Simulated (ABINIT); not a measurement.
Two runs on GaAs (F-43m).

```xyz
2
Lattice="0.0000 2.8269 2.8269 2.8269 0.0000 2.8269 2.8269 2.8269 0.0000" Properties=species:S:1:pos:R:3 pbc="T T T"
Ga    0.0000    0.0000    0.0000
As    1.4134    1.4134    1.4134
```

The cell and positions come from the Crystallography Open Database and are kept as given unless a step says otherwise.

The first (ABINIT, G0W0 on PBE, norm-conserving files, 4×4×4 mesh, 140 bands, screening to 163.3 eV, Godby-Needs plasmon pole) moved the gap on the mesh from 0.51 eV to 1.13 eV.

Q: What gap does the second give (ABINIT, evGW on PBE, norm-conserving files, 4×4×4 mesh, 140 bands, screening to 163.3 eV, Godby-Needs plasmon pole, carried to self-consistency)?

1.25 eV, that is +0.13 eV from the first. Updating W too weakens the screening and widens the gap further.

The 4×4×4 mesh is coarse for this cell, which bears on the long-range parts of exchange and screening.

The RPA ε∞ on this mesh reaches over 25; with a narrow direct gap a coarse mesh can overstate it, and the correction is then too small.

Wall times in the study that this comes from, which may hold more runs than are used here (ABINIT, PBE, GaAs, 2 atoms, cutoff 45 Ha), all on 8 MPI ranks of Arm Neoverse N1, shared host:

| run | k-mesh | bands | screening cutoff | frequencies | runs | wall time |
| --- | --- | --- | --- | --- | --- | --- |
| SCF | 6×6×6 | – | – | – | 1 | 23 s |
| states at fixed density | 4×4×4 | 148 | – | – | 1 | 1.8 min |
| screening | 4×4×4 | 140 | 6 Ha | plasmon pole | 1 | 65 s |
| G0W0 self-energy | 4×4×4 | 140 | 6 Ha | plasmon pole | 1 | 8.2 s |
| screening, one cycle | 4×4×4 | 140 | 6 Ha | plasmon pole | 4 | 13 to 60 s each |
| evGW self-energy, one cycle | 4×4×4 | 140 | 6 Ha | plasmon pole | 2 | 80 s each |

Each time is that of one step. Some steps read the files of earlier runs, which need not all be listed here.

[Paths, hosts, dates, memory and timing lines, banners, echoed tables and standing remarks are left out of the program output.]

[Logs are printed without paths, hosts, clocks, repeated set-up lines and the standing remarks that a program may print on its own settings, such as how far it seeks lower states.]

[Runs of the session that timed out or met a known fault of the program may be left out.]

[Hosts, paths, dates, database ids (printed as entryN), source tags and the programs' standing remarks are cut or masked in the printed files.]

[G0W0 gaps are taken among the corrected bands and points alone; a level outside them can change the order at an edge.]

[Where the unnamed code stands beside ABINIT at settings called matched, ABINIT's density can come from a denser mesh and the files from another edition; pairs whose starting gaps differed by over 0.03 eV were left out, so agreement reads better than it is.]
